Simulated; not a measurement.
The system is WSeS (model structure).

The cell holds 3 atoms: 1 W, 1 Se and 1 S. Its edges and angles: a = 3.252 Å, b = 3.252 Å, c = 30.277 Å, α = 90.0°, β = 90.0°, γ = 120.0°. The S of the upper face replaced by Se in a single layer of WS2. Vacuum lies along c.

```xyz
3
Lattice="3.2519 0.0000 0.0000 -1.6259 2.8162 0.0000 0.0000 0.0000 30.2768" Properties=species:S:1:pos:R:3
W     0.0000    0.0000    9.5039
Se    0.0000    1.8775   11.2170
S     0.0000    1.8775    7.9666
```

Computed with an electronic-structure code: DFT, PBE, plane-wave PAW, default files, with spin-orbit coupling, independent-particle optical response without local fields. Run with response mesh 18×18×1, line width 0.1 eV, cutoff 420 eV, fixed occupations, spin orbit on, geometry relaxed. Values taken over the cell's volume include its vacuum. Excitons and phonon-assisted transitions are missing, and so are local fields; PBE gaps are as a rule too small, which pulls the onset down and the polarisability up.

Question: What does the calculation give for the Im polarisability per area against photon energy?

Light drives vertical transitions, so the absorption sets in only above the least direct gap, 1.43 eV, apart from the broadening. The most distinct maxima of the Im polarisability per area, E ∥ x or y lie at 2.55, 3.05 and 3.90 eV, the highest at 3.05 eV. It passes 3 % of its top at 1.4 eV.

The Im polarisability per area, E ∥ x or y has structure finer than the step of the table below, so its rows give means over 0.5 eV, whole bins alone (the curve runs from 0 to 15 eV). Peaks (eV: height): 2.55: 10.8, 3.05: 11.5, 3.90: 9.51.

Im polarisability per area, E ∥ x or y against photon energy; means over each step:

photon energy (eV), Im polarisability per area, E ∥ x or y (Å) and a bar:
```
      1.0        0.0 
      1.5        1.3 ####
      2.0        3.2 #########
      2.5        9.3 ##########################
      3.0       10.5 ##############################
      3.5        8.0 #######################
      4.0        8.1 #######################
      4.5        6.8 ###################
      5.0        5.5 ################
      5.5        5.7 ################
      6.0        4.7 ##############
      6.5        4.7 ##############
      7.0        3.9 ###########
      7.5        2.2 ######
      8.0        2.4 #######
      8.5        1.9 #####
      9.0        1.9 #####
      9.5        2.2 ######
     10.0        2.2 ######
     10.5        2.3 ######
     11.0        2.3 ######
     11.5        1.8 #####
     12.0        1.5 ####
     12.5        1.5 ####
     13.0        1.3 ####
     13.5        1.0 ###
     14.0        0.9 ###
     14.5        0.9 ###
```

The run (SCF and optical response, PBE, spin-orbit, WSeS, 3 atoms, k-mesh 9×9×1, cutoff 420 eV, dense mesh 18×18×1) took 8.2 min on 4 threads of Arm Neoverse V2, shared host.

[Logs are printed without paths, hosts, clocks, repeated set-up lines and the standing remarks that a program may print on its own settings, such as how far it seeks lower states.]

[Hosts, paths, dates, database ids (printed as entryN), source tags and the programs' standing remarks are cut or masked in the printed files.]
